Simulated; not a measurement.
# LaN: complex band structure, part 2 of 3

Wanted: the complex bands of LaN across its gap.

PBE DFT, plane waves, PAW files (the session's first sound run).

So far, gap on path (eV): step 2 (band edges) 1.09.

## Step 5: Decaying states in the gap, plane (100), k-mesh 6×4×6

Level of this step: PBE DFT, plane waves, PAW files; complex bands by layer matching along the plane's normal.

The same for the (100) plane, at (0, 0), (-0.3333, 0) and (0.5, 0), to see how the decay depends on direction.

input.yaml reads:

```yaml
crystal:
  lattice:
    - [4.136222531, 0.0, 0.0]
    - [0.0, 5.9225931, 0.0]
    - [2.0681112655, 0.0, 3.5820737876]
  atoms:
    - { symbol: La, position: [0.3333333333, 0.00245234, 0.3333333333] }
    - { symbol: La, position: [0.6666666667, 0.50245234, 0.6666666667] }
    - { symbol: "N", position: [0.3333333333, 0.58754766, 0.3333333333] }
    - { symbol: "N", position: [0.6666666667, 0.08754766, 0.6666666667] }
kpoints:
  mp_grid: { grid: [6, 4, 6] }
scf:
  occupations: { method: fixed }
hamiltonian:
  xc: pbe
output:
  eigenvalues: true
  transmission:
    leads: [[0, 0]]
    kpoints: [[0.0, 0.0], [-0.3333, 0.0], [0.5, 0.0]]
    e_range: [-1.0, 2.09]
    de: 0.05
```

Launch:

```
$ dft run input.yaml --threads 2 --pin off --max-ram 4096MiB --backend cpu --events-out ev --progress --plain --runs-dir out
```

Numbers of over 12 decimals in the logs are rounded to 6 here.

What it wrote:

```text
[...]
Crystal: 4 atoms, lattice volume = 87.751 Å³
Basis set: ecut = 420 eV, 1663 PW (Γ)
Bands: 20, of which v1, the nominal top of the filled ones, is band 16 counted from 1 (15 counted from 0)
Symmetry: 12 space group operations
[...]
k-points: 21 of 144 (time reversal used)
[...]
SCF iter   1: F=—  HF=-13273.349078 eV  |F-HF|=—  |Δ(HF+E_count)|=         —  Δρ=2.46e-3  dr2=5.78e-3  ethr=1.77e-3  ⟨swp⟩=4.5  Hψ=1836  notcnv=0  defer=31
[...]
SCF iter   6: F=-13273.349016 eV  HF=-13273.349016 eV  |F-HF|=7.12e-8  |Δ(HF+E_count)|=   9.44e-7  Δρ=6.70e-6  dr2=5.47e-8  ethr=3.13e-10  ⟨swp⟩=8.6  Hψ=1709  notcnv=0
SCF 1 converged in 6 iterations: F = -13273.349016 eV  dr2 = 5.47e-8
[...]
transmission: 5 of 15 steps passed
transmission: 10 of 15 steps passed
transmission: 15 of 15 steps passed
SCF converged after 6 iterations
Free energy (F): -13273.349016 eV
[...]
Internal energy: -13273.349016 eV  (E = F + TS)
E sigma→0 (E₀):  -13273.349016 eV
Fermi energy:    9.574710 eV
[...]
--- Band table (eV; the first three rows and the last of 21) ---
  k-point 0: bands = [... 12 lower, 7.8623, 7.8623, 8.0514, 9.0816, 10.6684, 12.3347, 12.3347, 12.6866]
  k-point 1: bands = [... 12 lower, 7.8609, 8.1373, 8.1708, 8.9775, 11.2577, 11.8415, 12.1822, 12.5531]
  k-point 2: bands = [... 12 lower, 7.9411, 8.4685, 8.8393, 8.8586, 11.1644, 12.1591, 12.1927, 12.4429]
  k-point 20: bands = [... 12 lower, 8.2013, 8.2013, 8.7532, 8.7532, 11.5636, 11.5636, 12.9361, 12.9361]
--- Transmission ---
  basis      : 207 plane waves across, 5 finite elements along
  points     : 3, as listed
[...]
crystal 0  : La2N2, at the sites [0, 0], period 3.5821 Å: whole cells are its period
[...]
channels       : 0.000000e0 a spin
[...]
slowest decay  : 0.2325 /Å at (0.0000, 0.0000)
```

Elapsed: 43 s, on 2 threads of Arm Neoverse V2, shared host; peak memory 0.67 GiB; 87 s of CPU time.

Numbers from this step:

```yaml
decay_constant_at_the_filling_level_zone_centre: 0.2325 Å⁻¹
decay_constant_at_the_filling_level_slowest_listed_point: 0.2325 Å⁻¹
```

K parallel (0, 0); values up to 1.5 1/Å, a degenerate pair printed once or twice; energies at which all values exceed this have no row. Im kz of the slowest decaying states against energy, zero at the highest filled level on the SCF mesh:

```tsv
energy (eV)	decay 1 (Å⁻¹)	decay 2 (Å⁻¹)	decay 3 (Å⁻¹)	decay 4 (Å⁻¹)
-1.00	0.318	0.370	0.418	0.484
-0.90	0.261	0.416	0.417	0.494
-0.75	0.0808	0.164	0.396	0.431
-0.65	0.0937	0.232	0.384	0.436
-0.50	0.212	0.287	0.375	0.427
-0.40	0.253	0.254	0.315	0.393
-0.25	0.114	0.295	0.325	0.380
-0.15	0.174	0.314	0.321	0.379
0.00	0.232	0.308	0.332	0.375
0.10	0.262	0.298	0.341	0.372
0.20	0.286	0.287	0.348	0.367
0.35	0.265	0.318	0.356	0.357
0.45	0.250	0.336	0.348	0.361
0.60	0.223	0.333	0.360	0.367
0.70	0.202	0.320	0.369	0.373
0.85	0.162	0.299	0.373	0.392
0.95	0.126	0.282	0.375	0.402
1.05	0.0704	0.262	0.376	0.412
1.20	0.227	0.377	0.425	0.533
1.30	0.196	0.377	0.433	0.520
1.45	0.130	0.377	0.443	0.499
1.55	0.376	0.449	0.484	0.530
1.70	0.0704	0.374	0.457	0.458
1.80	0.105	0.372	0.439	0.462
1.95	0.0543	0.118	0.369	0.405
2.05	0.0568	0.115	0.366	0.379
```

K parallel (0, 0). Table of Re kz of states that move upwards by energy, zero at the highest filled level on the SCF mesh:

```tsv
energy (eV)	channel 1 (Å⁻¹)	channel 2 (Å⁻¹)	channel 3 (Å⁻¹)
-1.00	0.469	0.656	-
-0.90	0.509	0.740	-
-0.80	0.550	-	-
-0.70	-0.465	0.592	0.763
-0.60	-0.296	0.637	-
-0.45	0.719	-	-
-0.35	0.804	-	-
-0.25	-	-	-
-0.15	-	-	-
-0.05	-	-	-
0.00	-	-	-
0.05	-	-	-
0.15	-	-	-
0.25	-	-	-
0.35	-	-	-
0.45	-	-	-
0.60	-	-	-
0.70	-	-	-
0.80	-	-	-
0.90	-	-	-
1.00	-	-	-
1.10	0.0270	-	-
1.20	0.112	-	-
1.30	0.159	-	-
1.40	0.197	-	-
1.50	0.232	-	-
1.65	-0.532	0.281	0.854
1.75	-0.466	0.317	-
1.85	-	-	-
1.95	-	-	-
2.05	-	-	-
```

K parallel (-0.3333, 0); values up to 1.5 1/Å, a degenerate pair printed once or twice; energies at which all values exceed this have no row. The Im kz of the slowest decaying states by energy, zero at the highest filled level on the SCF mesh:

```tsv
energy (eV)	decay 1 (Å⁻¹)	decay 2 (Å⁻¹)	decay 3 (Å⁻¹)	decay 4 (Å⁻¹)
-1.00	0.165	0.201	0.232	0.509
-0.90	0.192	0.194	0.279	0.504
-0.75	0.217	0.233	0.240	0.516
-0.65	0.225	0.239	0.334	0.538
-0.50	0.231	0.286	0.433	0.567
-0.40	0.230	0.307	0.470	0.575
-0.25	0.222	0.328	0.512	0.559
-0.15	0.210	0.338	0.535	0.551
0.00	0.0253	0.124	0.349	0.541
0.10	0.178	0.353	0.535	0.588
0.20	0.213	0.356	0.530	0.577
0.35	0.246	0.357	0.523	0.562
0.45	0.262	0.356	0.519	0.553
0.60	0.279	0.351	0.513	0.540
0.70	0.288	0.345	0.510	0.532
0.85	0.296	0.330	0.505	0.520
0.95	0.299	0.317	0.502	0.513
1.05	0.270	0.298	0.331	0.499
1.20	0.213	0.261	0.381	0.497
1.30	0.181	0.229	0.400	0.491
1.45	0.122	0.160	0.417	0.481
1.55	0.0509	0.0768	0.423	0.472
1.70	0.426	0.456	0.502	0.515
1.80	0.424	0.443	0.471	0.523
1.95	0.0437	0.419	0.419	0.420
2.05	0.0199	0.0289	0.381	0.400
```

K parallel (-0.3333, 0). Re kz of states that move upwards against energy, zero at the highest filled level on the SCF mesh:

```tsv
energy (eV)	channel 1 (Å⁻¹)	channel 2 (Å⁻¹)	channel 3 (Å⁻¹)
-1.00	-0.724	-	-
-0.90	-0.632	-	-
-0.80	-0.512	0.172	-
-0.70	0.306	-	-
-0.60	0.369	-	-
-0.45	0.447	-	-
-0.35	0.498	-	-
-0.25	0.551	-	-
-0.15	0.614	-	-
-0.05	0.704	-	-
0.00	-	-	-
0.05	-	-	-
0.15	-	-	-
0.25	-	-	-
0.35	-	-	-
0.45	-	-	-
0.60	-	-	-
0.70	-	-	-
0.80	-	-	-
0.90	-	-	-
1.00	-	-	-
1.10	-	-	-
1.20	-	-	-
1.30	-	-	-
1.40	-	-	-
1.50	-	-	-
1.65	-0.775	-0.215	0.465
1.75	-0.718	-0.141	0.539
1.85	-0.662	-0.0821	0.609
1.95	-0.0236	-	-
2.05	-	-	-
```

K parallel (0.5, 0); values up to 1.5 1/Å, a degenerate pair printed once or twice; energies at which all values exceed this have no row. Table of Im kz of the slowest decaying states by energy, zero at the highest filled level on the SCF mesh:

```tsv
energy (eV)	decay 1 (Å⁻¹)	decay 2 (Å⁻¹)	decay 3 (Å⁻¹)	decay 4 (Å⁻¹)
-1.000	0.269	0.344	0.942	1.01
-0.800	0.124	0.388	0.923	1.01
-0.600	0.104	0.309	0.401	0.894
-0.400	0.119	0.396	0.860	0.909
-0.200	0.419	0.821	0.847	1.10
0.000	0.338	0.435	0.778	0.802
0.200	0.451	0.476	0.729	0.768
0.400	0.435	0.493	0.571	0.666
0.600	0.417	0.529	0.619	0.730
0.800	0.400	0.551	0.612	0.721
1.000	0.377	0.561	0.600	0.717
1.200	0.342	0.559	0.586	0.716
1.400	0.283	0.546	0.572	0.717
1.600	0.147	0.520	0.537	0.584
1.800	0.483	0.534	0.587	0.716
2.000	0.0105	0.436	0.578	0.672
```

At the listed wavevectors the last open channel is at -0.05 eV and the next at +1.10 eV on the grid. At +0.55 eV, the grid energy nearest the filling level (the middle of the gap on the SCF mesh), the slowest state at the listed wavevectors decays with κ = 0.233 Å⁻¹, its amplitude falling by e over 4.3 Å; the first such run, plane (001), gave 0.198 Å⁻¹.

## Step 6: Band edges at another level

The geometry of step 2 again, with the functional changed.

Total energies of two functionals don't compare.

This step: LDA DFT, plane waves, PAW files.

The edges again with LDA, at the same atoms.

input.yaml reads:

```yaml
crystal:
  lattice:
    - [4.136222531, 0.0, 0.0]
    - [-2.0681112655, 3.5820737876, 0.0]
    - [0.0, 0.0, 5.9225931]
  atoms:
    - { symbol: La, position: [0.3333333333, 0.6666666667, 0.99754766] }
    - { symbol: La, position: [0.6666666667, 0.3333333333, 0.49754766] }
    - { symbol: "N", position: [0.3333333333, 0.6666666667, 0.41245234] }
    - { symbol: "N", position: [0.6666666667, 0.3333333333, 0.91245234] }
kpoints:
  mp_grid: { grid: [6, 6, 4] }
  band_path: { path: [VBM, CBM], npoints: 30 }
scf:
  occupations: { method: fixed }
hamiltonian:
  xc: lda
output:
  eigenvalues: true
```

What it wrote:

```text
[...]
Crystal: 4 atoms, lattice volume = 87.751 Å³
Basis set: ecut = 420 eV, 1663 PW (Γ)
Bands: 20, of which v1, the nominal top of the filled ones, is band 16 counted from 1 (15 counted from 0)
Symmetry: 12 space group operations
[...]
k-points: 21 of 144 (time reversal used)
[...]
SCF iter   1: F=—  HF=-12905.333845 eV  |F-HF|=—  |Δ(HF+E_count)|=         —  Δρ=9.86e-3  dr2=1.09e-1  ethr=1.77e-3  ⟨swp⟩=4.6  Hψ=1835  notcnv=0  defer=31
[...]
SCF iter   7: F=-12905.313102 eV  HF=-12905.313102 eV  |F-HF|=3.81e-9  |Δ(HF+E_count)|=   7.07e-8  Δρ=3.27e-6  dr2=1.11e-8  ethr=3.13e-10  ⟨swp⟩=8.4  Hψ=1612  notcnv=0
SCF 1 converged in 7 iterations: F = -12905.313102 eV  dr2 = 1.11e-8
[...]
NSCF: frozen V_eff on 28 k-points
[...]
SCF converged after 7 iterations
Free energy (F): -12905.313102 eV
[...]
Internal energy: -12905.313102 eV  (E = F + TS)
E sigma→0 (E₀):  -12905.313102 eV
Fermi energy:    9.217652 eV
[...]
--- Band table (eV; the first three rows and the last of 21) ---
  k-point 0: bands = [... 12 lower, 7.5206, 7.5206, 7.7040, 8.7247, 10.1958, 11.9227, 11.9227, 12.2563]
  k-point 1: bands = [... 12 lower, 7.2954, 7.3817, 7.3817, 8.0878, 10.7080, 11.9843, 12.1424, 12.1424]
  k-point 2: bands = [... 12 lower, 7.1141, 7.1141, 7.2629, 7.2629, 11.4113, 11.4113, 12.4474, 12.4474]
  k-point 20: bands = [... 12 lower, 7.8517, 7.8517, 8.3973, 8.3973, 11.1397, 11.1397, 12.5276, 12.5276]
```

The job ended after 5.9 s (2 threads; peak memory 0.3 GiB).

Numbers from this step:

```yaml
free_energy: -12905.3131 eV
fermi_energy: 9.218 eV
gap_on_the_k_mesh: 0.9782 eV
gap_on_path: 0.9782 eV, by band count; negative where bands overlap
direct_gap_on_path: 1.471 eV
```

The electronic bands at the labelled points (eV, zero at the Fermi level (highest filled level under fixed occupations); v1 is the highest filled band, c1 the lowest empty one):

```tsv
point	v4	v3	v2	v1	c1	c2	c3	c4
VBM	-1.44	-1.10	-1.10	0.00	1.51	2.17	2.92	2.92
halfway	-1.60	-1.42	-0.79	-0.72	1.91	2.04	2.37	3.17
CBM	-1.70	-1.70	-1.51	-0.49	0.98	2.71	2.71	3.04
```

The electronic bands as a text plot (rows in eV, shown from -2.5 to 2.9 only; labels by their first letter):

```
    2.8 |++++++++++                                           +++
    2.6 |          +++++++++++++++                 +++++++++++++
    2.4 |                         ++++++++   ++++++++++
    2.1 |++++++++++           ++++++++    +++++
    1.9 |          ++++++++++++++++++++++++++
    1.7 |     +++++++                        ++++
    1.5 |+++++                                   ++++
    1.2 |                                            +++++
    1.0 |                                                 +++++++
    0.8 |
    0.6 |
    0.3 |
    0.1 |
   -0.1 |****************
   -0.3 |                *****
   -0.6 |                     ****        ***********************
   -0.8 |            *********************
   -1.0 |************                   ****
   -1.2 |     ***************               *****
   -1.5 |********************************************************
   -1.7 |********************************************************
   -1.9 |            ******         *********
   -2.1 |                  *****             **********
   -2.4 |                       *********************************
         V                                                      C
```

The searched edges give 0.978 eV, as on the mesh.

## Step 7: Complex bands at another level

This step: LDA DFT, plane waves, PAW files; complex bands by layer matching along the plane's normal.

The complex bands at that level, over its own gap, at (0, 0) and (-0.3333, 0.3333).

input.yaml reads:

```yaml
crystal:
  lattice:
    - [4.136222531, 0.0, 0.0]
    - [2.0681112655, 3.5820737876, 0.0]
    - [0.0, 0.0, 5.9225931]
  atoms:
    - { symbol: La, position: [0.3333333333, 0.3333333333, 0.99754766] }
    - { symbol: La, position: [0.6666666667, 0.6666666667, 0.49754766] }
    - { symbol: "N", position: [0.3333333333, 0.3333333333, 0.41245234] }
    - { symbol: "N", position: [0.6666666667, 0.6666666667, 0.91245234] }
kpoints:
  mp_grid: { grid: [6, 6, 4] }
scf:
  occupations: { method: fixed }
hamiltonian:
  xc: lda
output:
  eigenvalues: true
  transmission:
    leads: [[0, 0]]
    kpoints: [[0.0, 0.0], [-0.3333, 0.3333]]
    e_range: [-1.0, 1.98]
    de: 0.07
```

What it wrote:

```text
[...]
Crystal: 4 atoms, lattice volume = 87.751 Å³
Basis set: ecut = 420 eV, 1663 PW (Γ)
Bands: 20, of which v1, the nominal top of the filled ones, is band 16 counted from 1 (15 counted from 0)
Symmetry: 12 space group operations
[...]
k-points: 21 of 144 (time reversal used)
[...]
SCF iter   1: F=—  HF=-12905.333868 eV  |F-HF|=—  |Δ(HF+E_count)|=         —  Δρ=9.86e-3  dr2=1.09e-1  ethr=1.77e-3  ⟨swp⟩=4.6  Hψ=1850  notcnv=0  defer=28
[...]
SCF iter   7: F=-12905.313102 eV  HF=-12905.313102 eV  |F-HF|=3.76e-9  |Δ(HF+E_count)|=   7.29e-8  Δρ=3.25e-6  dr2=1.10e-8  ethr=3.13e-10  ⟨swp⟩=8.2  Hψ=1603  notcnv=0
SCF 1 converged in 7 iterations: F = -12905.313102 eV  dr2 = 1.10e-8
[...]
transmission: 8 of 16 steps passed
transmission: 16 of 16 steps passed
SCF converged after 7 iterations
Free energy (F): -12905.313102 eV
[...]
Internal energy: -12905.313102 eV  (E = F + TS)
E sigma→0 (E₀):  -12905.313102 eV
Fermi energy:    9.217652 eV
[...]
--- Band table (eV; the first three rows and the last of 21) ---
  k-point 0: bands = [... 12 lower, 7.5206, 7.5206, 7.7040, 8.7247, 10.1958, 11.9227, 11.9227, 12.2563]
  k-point 1: bands = [... 12 lower, 7.2954, 7.3817, 7.3817, 8.0878, 10.7080, 11.9843, 12.1424, 12.1424]
  k-point 2: bands = [... 12 lower, 7.1141, 7.1141, 7.2629, 7.2629, 11.4113, 11.4113, 12.4474, 12.4474]
  k-point 20: bands = [... 12 lower, 7.8517, 7.8517, 8.3973, 8.3973, 11.1397, 11.1397, 12.5276, 12.5276]
--- Transmission ---
  basis      : 121 plane waves across, 8 finite elements along
  points     : 2, as listed
[...]
crystal 0  : N2La2, at the sites [0, 0], period 5.9226 Å: whole cells are its period
[...]
channels       : 0.000000e0 a spin
[...]
slowest decay  : 0.1853 /Å at (0.0000, 0.0000)
```

It took 6.8 s on 2 threads; peak memory 0.43 GiB; 13 s of CPU time.

Numbers from this step:

```yaml
level_to_which_the_leads_are_filled: 0.4891 eV from the Fermi level
decay_constant_at_the_filling_level_zone_centre: 0.1853 Å⁻¹
decay_constant_at_the_filling_level_slowest_listed_point: 0.1853 Å⁻¹
```

K parallel (0, 0); values up to 1.5 1/Å, a degenerate pair printed once or twice; energies at which all values exceed this have no row. Im kz of the slowest decaying states against energy, zero at the highest filled level on the SCF mesh:

```tsv
energy (eV)	decay 1 (Å⁻¹)	decay 2 (Å⁻¹)	decay 3 (Å⁻¹)	decay 4 (Å⁻¹)
-1.00	0.190	0.452	0.657	1.01
-0.86	0.204	0.478	0.653	0.991
-0.72	0.213	0.500	0.648	0.970
-0.58	0.220	0.518	0.642	0.948
-0.44	0.0684	0.224	0.533	0.635
-0.30	0.126	0.225	0.545	0.628
-0.09	0.176	0.223	0.559	0.615
-0.02	0.189	0.221	0.563	0.611
0.05	0.200	0.218	0.567	0.606
0.19	0.210	0.220	0.573	0.596
0.33	0.200	0.236	0.577	0.586
0.47	0.185	0.250	0.574	0.581
0.61	0.165	0.262	0.562	0.583
0.75	0.136	0.273	0.549	0.584
0.89	0.0887	0.282	0.535	0.584
1.03	0.290	0.520	0.582	0.643
1.24	0.300	0.496	0.579	0.595
1.38	0.305	0.478	0.562	0.575
1.52	0.310	0.458	0.530	0.570
1.66	0.314	0.437	0.497	0.564
1.80	0.317	0.413	0.466	0.556
1.94	0.319	0.387	0.434	0.547
```

K parallel (0, 0). Table of Re kz of states that move upwards, channel 1 by energy, zero at the highest filled level on the SCF mesh:

```tsv
energy (eV)	Re kz of states that move upwards, channel 1 (Å⁻¹)
-1.00	-0.230
-0.93	-0.211
-0.79	-0.169
-0.72	-0.146
-0.58	-0.0877
-0.51	-0.0369
-0.37	-
-0.30	-
-0.16	-
-0.09	-
-0.02	-
0.12	-
0.19	-
0.33	-
0.40	-
0.54	-
0.61	-
0.75	-
0.82	-
0.96	-
1.03	0.0713
1.10	0.112
1.24	0.173
1.31	0.200
1.45	0.251
1.52	0.276
1.66	0.326
1.73	0.352
1.87	0.404
1.94	0.431
```

(Continued in part 3 of 3.)

[Logs are printed without paths, hosts, clocks, repeated set-up lines and the standing remarks that a program may print on its own settings, such as how far it seeks lower states.]

[Hosts, paths, dates, database ids (printed as entryN), source tags and the programs' standing remarks are cut or masked in the printed files.]
